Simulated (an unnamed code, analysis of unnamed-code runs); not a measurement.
# ThBr4 (I4_1/amd): does an added electron stay on Th?, part 2 of 2

Question: does an added electron stay on the Th atom where it is started in ThBr4 (I4_1/amd), and if so, how high is the barrier for a hop to another Th site nearby? Model: a cell of 80 host atoms.

unnamed code; plane-wave PAW DFT, PBEsol+U; relaxation of all atoms of a supercell at fixed charge in a uniform background; PAW set soft_1.

So far. Step 2 (The cell without the carrier): The largest displacement from an ideal site is 0.213 Å. The cell has lost symmetry on the way: at this sampling the host distorts without any carrier, the carrier can change that, and the distances below mix its own distortion with the host's.

## (3) The electron on the first site

The nearest neighbour or neighbours of the site start displaced and the site's starting moment is changed by the carrier's spin, since a carrier doesn't trap itself in the undistorted lattice.

A.relax/input.yaml

```yaml
crystal:
  lattice:
    - [-8.89666131, 8.89666131, 7.95163018]
    - [8.89666131, -8.89666131, 7.95163018]
    - [8.89666131, 8.89666131, -7.95163018]
  atoms:
    - { symbol: Th, position: [0.374839, 0.124743, 0.249889] }
    - { symbol: Th, position: [-0.000178, -0.000297, -0.00016] }
    - { symbol: Br, position: [0.119783, 0.449489, 0.146366] }
    - { symbol: Br, position: [0.348202, 0.427941, 0.103277] }
    - { symbol: Br, position: [0.049951, 0.196501, 0.169958] }
    - { symbol: Br, position: [0.2548, 0.151316, 0.079668] }
    - { symbol: Br, position: [0.071556, 0.174857, 0.419964] }
    - { symbol: Br, position: [0.02653, 0.379738, 0.329768] }
    - { symbol: Br, position: [0.294873, 0.471529, 0.34664] }
    - { symbol: Br, position: [0.318185, 0.234701, 0.392719] }
    - { symbol: Th, position: [0.374801, 0.12472, 0.749829] }
    - { symbol: Th, position: [-0.000201, -0.000289, 0.499836] }
    - { symbol: Br, position: [0.119771, 0.44952, 0.646456] }
    - { symbol: Br, position: [0.341729, 0.42524, 0.606801] }
    - { symbol: Br, position: [0.049911, 0.196499, 0.669907] }
    - { symbol: Br, position: [0.254778, 0.151372, 0.579691] }
    - { symbol: Br, position: [0.071597, 0.174791, 0.919882] }
    - { symbol: Br, position: [0.026482, 0.379717, 0.829735] }
    - { symbol: Br, position: [0.303006, 0.473025, 0.853173] }
    - { symbol: Br, position: [0.324606, 0.24471, 0.896429] }
    - { symbol: Th, position: [0.37479, 0.624737, 0.249836] }
    - { symbol: Th, position: [-0.000201, 0.499751, -0.000158] }
    - { symbol: Br, position: [0.119784, 0.949492, 0.146413] }
    - { symbol: Br, position: [0.348153, 0.927951, 0.103262] }
    - { symbol: Br, position: [0.05001, 0.696506, 0.170063] }
    - { symbol: Br, position: [0.254831, 0.651417, 0.079723] }
    - { symbol: Br, position: [0.071597, 0.674896, 0.419981] }
    - { symbol: Br, position: [0.026293, 0.879723, 0.329547] }
    - { symbol: Br, position: [0.303009, 0.973177, 0.353301] }
    - { symbol: Br, position: [0.32462, 0.744703, 0.396474] }
    - { symbol: Th, position: [0.374803, 0.624725, 0.749861] }
    - { symbol: Th, position: [-0.000163, 0.49974, 0.499864] }
    - { symbol: Br, position: [0.119768, 0.949489, 0.646384] }
    - { symbol: Br, position: [0.348184, 0.927932, 0.60327] }
    - { symbol: Br, position: [0.050015, 0.696512, 0.670054] }
    - { symbol: Br, position: [0.254835, 0.651367, 0.579716] }
    - { symbol: Br, position: [0.071572, 0.67501, 0.920118] }
    - { symbol: Br, position: [0.026322, 0.87973, 0.829585] }
    - { symbol: Br, position: [0.30301, 0.973172, 0.853308] }
    - { symbol: Br, position: [0.324559, 0.744711, 0.896417] }
    - { symbol: Th, position: [0.874778, 0.12472, 0.249834] }
    - { symbol: Th, position: [0.499767, -0.0003, -0.000174] }
    - { symbol: Br, position: [0.619782, 0.449542, 0.146477] }
    - { symbol: Br, position: [0.848179, 0.427926, 0.103233] }
    - { symbol: Br, position: [0.54999, 0.196498, 0.170021] }
    - { symbol: Br, position: [0.754829, 0.151315, 0.079656] }
    - { symbol: Br, position: [0.571596, 0.174937, 0.420051] }
    - { symbol: Br, position: [0.528081, 0.374749, 0.323219] }
    - { symbol: Br, position: [0.803039, 0.473096, 0.353275] }
    - { symbol: Br, position: [0.824618, 0.244727, 0.39643] }
    - { symbol: Th, position: [0.874796, 0.124733, 0.74985] }
    - { symbol: Th, position: [0.499788, -0.0003, 0.499852] }
    - { symbol: Br, position: [0.624773, 0.44803, 0.653083] }
    - { symbol: Br, position: [0.848227, 0.427938, 0.603298] }
    - { symbol: Br, position: [0.549929, 0.196506, 0.669938] }
    - { symbol: Br, position: [0.75479, 0.151318, 0.579663] }
    - { symbol: Br, position: [0.571571, 0.174817, 0.919908] }
    - { symbol: Br, position: [0.526416, 0.37973, 0.829665] }
    - { symbol: Br, position: [0.802999, 0.473002, 0.853147] }
    - { symbol: Br, position: [0.824627, 0.244678, 0.896449] }
    - { symbol: Th, position: [0.874797, 0.624708, 0.249854] }
    - { symbol: Th, position: [0.499805, 0.499704, -0.000158] }
    - { symbol: Br, position: [0.619789, 0.949591, 0.146491] }
    - { symbol: Br, position: [0.84821, 0.927947, 0.103257] }
    - { symbol: Br, position: [0.549971, 0.696502, 0.169987] }
    - { symbol: Br, position: [0.754806, 0.651304, 0.079668] }
    - { symbol: Br, position: [0.574285, 0.681303, 0.416392] }
    - { symbol: Br, position: [0.526344, 0.879744, 0.32961] }
    - { symbol: Br, position: [0.802997, 0.973095, 0.353236] }
    - { symbol: Br, position: [0.824622, 0.74469, 0.396455] }
    - { symbol: Th, position: [0.874769, 0.624685, 0.749814] }
    - { symbol: Th, position: [0.499784, 0.499739, 0.499847], spin: 1.0 }
    - { symbol: Br, position: [0.619778, 0.949572, 0.646495] }
    - { symbol: Br, position: [0.848181, 0.927937, 0.603233] }
    - { symbol: Br, position: [0.551624, 0.704651, 0.676696] }
    - { symbol: Br, position: [0.764837, 0.657677, 0.583317] }
    - { symbol: Br, position: [0.571584, 0.674981, 0.920118] }
    - { symbol: Br, position: [0.526476, 0.879751, 0.829757] }
    - { symbol: Br, position: [0.803044, 0.973131, 0.85329] }
    - { symbol: Br, position: [0.82471, 0.744715, 0.896557] }
total_charge: -1
basis:
  ecutwfc: 420
  xc_grid: 2
hamiltonian:
  xc: pbesol
  hubbard:
    sites: [{ species: Th, l: f, u_eff: 5.0 }]
    projectors: ortho-atomic
  pseudopotentials: { kind: paw, paw: { folder: soft_1 }, xc_functional: pbe }
kpoints:
  mp_grid: { grid: [1, 1, 1] }
magnetization:
  spin_polarized: true
  initial_magnetization: 1
  spin_locking: { lock_magnetization: hard }
scf:
  occupations: { method: fermi_dirac, width: 0.01 }
  max_iter: 120
  lower_state_search: "off"
output:
  forces: true
relax:
  f_tol: 0.015
  max_steps: 70
  escape_saddle: false
checkpoint:
  write: "../A.relax.run"
  compress: false
  write_wavefunctions: true
  write_every: 100000
```

Run with:

```bash
$ dft run input.yaml --threads 4 --pin off --max-ram 17899MiB --backend cpu --events-out ev --progress --plain --runs-dir out
```

Numbers of over 12 decimals in the logs are rounded to 6 here.

What it wrote:

```text
[...]
Crystal: 80 atoms, lattice volume = 2517.505 Å³
Basis set: ecut = 420 eV, 49135 PW (Γ), exchange–correlation on 200×200×200 points (8 copies of the dense FFT grid, shifted against one another)
Bands: 401, of which v1, the nominal top of the filled ones, is band 321 counted from 1 (320 counted from 0)
Symmetry: 1 space group operations
[...]
k-points: 1
[...]
Starting moments: Σ|m| = 1 μB on 1 of 80 sites
[...]
SCF iter   1: F=—  HF=-384239.216126 eV  |F-HF|=—  |Δ(HF+E_count)|=         —  Δρ=1.30e-2 (↑1.30e-2 ↓1.30e-2)  dr2=4.67e1  dr2_m=9.19e-2  M=1.000 μB ∫|m|=1.156 μB  β_m=0.30  ethr=3.10e-3  ⟨swp⟩=7.0  Hψ=3154  notcnv=0  defer=3
[...]
spin=Collinear: Resta preconditioning applied to the charge; magnetization (m = ρ↑ − ρ↓) channel mixes plain (no charge-response kernel on spin).
SCF iter   2: F=—  HF=-384232.567084 eV  |F-HF|=—  |Δ(HF+E_count)|=    6.65e0  Δρ=8.47e-3 (↑8.45e-3 ↓8.47e-3)  dr2=1.64e1  dr2_m=5.17e-2  M=1.000 μB ∫|m|=1.135 μB  β_m=0.52  ethr=3.10e-3  ⟨swp⟩=3.0  Hψ=1393  notcnv=0  defer=105
[...]
SCF iter  12: F=-384229.010179 eV  HF=-384229.010180 eV  |F-HF|=5.94e-7  |Δ(HF+E_count)|=   1.07e-7  Δρ=2.35e-6 (↑2.35e-6 ↓6.18e-7)  dr2=8.66e-7  dr2_m=3.03e-8  M=1.000 μB ∫|m|=1.153 μB  ethr=5.03e-10  ⟨swp⟩=1.0  Hψ=1812  notcnv=0
SCF 1 converged in 12 iterations: F = -384229.010179 eV  dr2 = 8.66e-7
[...]
relax step   1: F+E_penalty+E_count = -384229.01017911 eV  Δ(F+E_penalty+E_count) = +0.000e0 eV  max|allowed force component| = 7.385e-1 eV/Å  Δτ_max = 0.0000 Å  (12 SCF iters, dr2 threshold 5.63e-6 eV, accepted)
[...]
relax step   2: F+E_penalty+E_count = -384229.20477247 eV  Δ(F+E_penalty+E_count) = -1.946e-1 eV  max|allowed force component| = 6.169e-1 eV/Å  Δτ_max = 0.1917 Å  (10 SCF iters, dr2 threshold 3.41e-5 eV, accepted)
relax step   3: F+E_penalty+E_count = -384229.35927397 eV  Δ(F+E_penalty+E_count) = -1.545e-1 eV  max|allowed force component| = 1.549e-2 eV/Å  Δτ_max = 0.0762 Å  (7 SCF iters, dr2 threshold 2.38e-5 eV, accepted)
relax step   4: F+E_penalty+E_count = -384229.35927668 eV  Δ(F+E_penalty+E_count) = -2.718e-6 eV  max|allowed force component| = 1.562e-2 eV/Å  Δτ_max = 0.0000 Å  (6 SCF iters, accepted)
SCF iter   1: F=—  HF=-384229.360567 eV  |F-HF|=—  |Δ(HF+E_count)|=         —  Δρ=1.24e-4 (↑1.24e-4 ↓1.16e-4)  dr2=1.28e-3  dr2_m=1.66e-5  M=1.000 μB ∫|m|=1.175 μB  β_m=0.30  ethr=1.41e-5  ⟨swp⟩=5.5  Hψ=1896  notcnv=0  defer=106
[...]
SCF iter   8: F=-384229.360813 eV  HF=-384229.360813 eV  |F-HF|=1.16e-10  |Δ(HF+E_count)|=   1.61e-8  Δρ=1.49e-7 (↑1.49e-7 ↓1.27e-7)  dr2=4.95e-9  dr2_m=5.31e-11  M=1.000 μB ∫|m|=1.175 μB  ethr=1.56e-11  ⟨swp⟩=3.5  Hψ=2067  notcnv=0
SCF 5 converged in 8 iterations: F = -384229.360813 eV  dr2 = 4.95e-9
relax step   5: F+E_penalty+E_count = -384229.36081273 eV  Δ(F+E_penalty+E_count) = -1.536e-3 eV  max|allowed force component| = 2.345e-3 eV/Å  Δτ_max = 0.0201 Å  (8 SCF iters, accepted)
NSCF: frozen V_eff on 1 k-points
[...]
SCF converged after 8 iterations
Stability checked in part: among states of this total moment the steps that led to this state did not find it unstable. No probe was made; neither looks for a lower state of another moment (fixed_total_moment; see scf.lower_state_search)
Magnetization: 1.0000 μB (321.0000 up, 320.0000 down)
Absolute magnetization: 1.1856 μB (∫|ρ↑−ρ↓|, with the PAW one-centre terms)
[...]
Per-site moments (μB) at R_I (Å): [(0.024665, 1.193898), (0.024568, 1.193923), (-0.000274226, 1.193869), [... 77 left out ...]
Free energy (F): -384229.360813 eV
[...]
Internal energy: -384229.352169 eV  (E = F + TS)
E sigma→0 (E₀):  -384229.356491 eV
Entropy (-TS):   -0.008644 eV (-0.108 meV/atom)
Fermi energy:    7.925714 (↑ 7.925893, ↓ 6.355857) eV
[...]
--- Forces (eV/Å), atoms counted from 1 ---
  atom   1  Th     0.00007017     0.00002763    -0.00070697
  atom   2  Th     0.00038117     0.00005104    -0.00053560
  [... 45 atoms left out ...]
  atom  48  Br     0.00042924    -0.00228702     0.00060659
  [... 4 atoms left out ...]
  atom  53  Br    -0.00234505    -0.00037027    -0.00052901
  atom  54  Br     0.00035048     0.00105678    -0.00040315
  [... 4 atoms left out ...]
  atom  59  Br     0.00111794     0.00033499    -0.00058098
  [... 7 atoms left out ...]
  atom  67  Br     0.00023050     0.00078550     0.00071860
  [... 3 atoms left out ...]
  atom  71  Th    -0.00006789    -0.00016017     0.00056879
  atom  72  Th    -0.00000141    -0.00001925     0.00012003
  [... 2 atoms left out ...]
  atom  75  Br    -0.00046016     0.00227506     0.00065016
  atom  76  Br    -0.00022373    -0.00085147     0.00077043
  [... 3 atoms left out ...]
  atom  80  Br    -0.00032503    -0.00096574    -0.00091683
  max |Σ_I F_I| component: 6.71e-7 eV/Å
--- Band table (eV) ---
[...]
Occupation matrices written to <dir>
--- Relaxed structure (5 steps of the walk, 5 accepted, 0 SCFs on fresh bases) ---
  F+E_penalty+E_count = -384229.36081273 eV   max|allowed force component| = 2.345e-3 eV/Å
  atoms:
    - { symbol: Th, position: [0.374824, 0.124706, 0.249861] }
    - { symbol: Th, position: [-0.000122, -0.000235, -8.423033474669457e-5] }
    [... 45 atoms left out ...]
    - { symbol: Br, position: [0.525886, 0.379186, 0.329237] }
    [... 4 atoms left out ...]
    - { symbol: Br, position: [0.620329, 0.449670, 0.646499] }
    - { symbol: Br, position: [0.848826, 0.428015, 0.603399] }
    [... 4 atoms left out ...]
    - { symbol: Br, position: [0.803089, 0.473685, 0.853331] }
    [... 7 atoms left out ...]
    - { symbol: Br, position: [0.571469, 0.675170, 0.420809] }
    [... 3 atoms left out ...]
    - { symbol: Th, position: [0.874816, 0.624757, 0.749895] }
    - { symbol: Th, position: [0.499802, 0.499725, 0.499850] }
    [... 2 atoms left out ...]
    - { symbol: Br, position: [0.549888, 0.696422, 0.670474] }
    - { symbol: Br, position: [0.754288, 0.650418, 0.578885] }
    [... 3 atoms left out ...]
    - { symbol: Br, position: [0.824579, 0.745289, 0.896322] }
```

It took 5.9 min on 4 threads of Arm Neoverse V1, shared host; peak memory 5.3 GiB.

The steps of the relaxation:

| step | energy less that of the first step (eV) | largest force component (eV/Å) |
| --- | --- | --- |
| 1 | 0.0000 | 0.7385 |
| 2 | -0.1946 | 0.6169 |
| 3 | -0.3491 | 0.0155 |
| 4 | -0.3491 | 0.0156 |
| 5 | -0.3506 | 0.0023 |

The atoms that moved most (Å):

| atom | dx | dy | dz | length |
| --- | --- | --- | --- | --- |
| Br76 | -0.010 | -0.069 | -0.106 | 0.127 |
| Br67 | 0.010 | 0.069 | -0.106 | 0.127 |
| Br14 | -0.069 | 0.012 | 0.106 | 0.127 |
| Br10 | 0.069 | -0.009 | 0.106 | 0.127 |
| Br75 | -0.113 | 0.002 | -0.030 | 0.117 |
| Br9 | 0.004 | 0.113 | 0.030 | 0.117 |
| Br53 | -0.004 | -0.113 | 0.030 | 0.117 |
| Br48 | 0.113 | -0.005 | -0.030 | 0.117 |

The moves above count from the input, in which the site's nearest neighbours were already displaced; the distances below compare with the cell without the carrier.

Distances from Th72 without and with the electron:

| atom | without (Å) | with (Å) |
| --- | --- | --- |
| Br9 | 2.89 | 2.89 |
| Br48 | 2.89 | 2.89 |
| Br75 | 2.89 | 2.89 |
| Br53 | 2.89 | 2.89 |
| Br14 | 3.07 | 3.07 |
| Br10 | 3.07 | 3.07 |
| Br76 | 3.08 | 3.07 |
| Br67 | 3.07 | 3.07 |

The largest changes of the moments are 0.02 μB on Th12, 0.02 μB on Th72 and 0.02 μB on Th21. Most of the spin lies outside the atoms' spheres, and the chosen site holds little of it.

## (4) Results

| Quantity | Value |
| --- | --- |
| size of the moment change on that site | 0.02 μB |

What this shows: The spheres hold only 0.4 μB of the electron's spin, none of it mainly on Th72. It may sit between the atoms or be spread. No hop was computed. The search for lower electronic states was switched off. What this leaves open: gap and trapping depend on the U chosen (Th f 5.0 eV); spin–orbit coupling, which can matter with heavy atoms, is left out.

[Logs are printed without paths, hosts, clocks, repeated set-up lines and the standing remarks that a program may print on its own settings, such as how far it seeks lower states.]

[Hosts, paths, dates, database ids (printed as entryN), source tags and the programs' standing remarks are cut or masked in the printed files.]
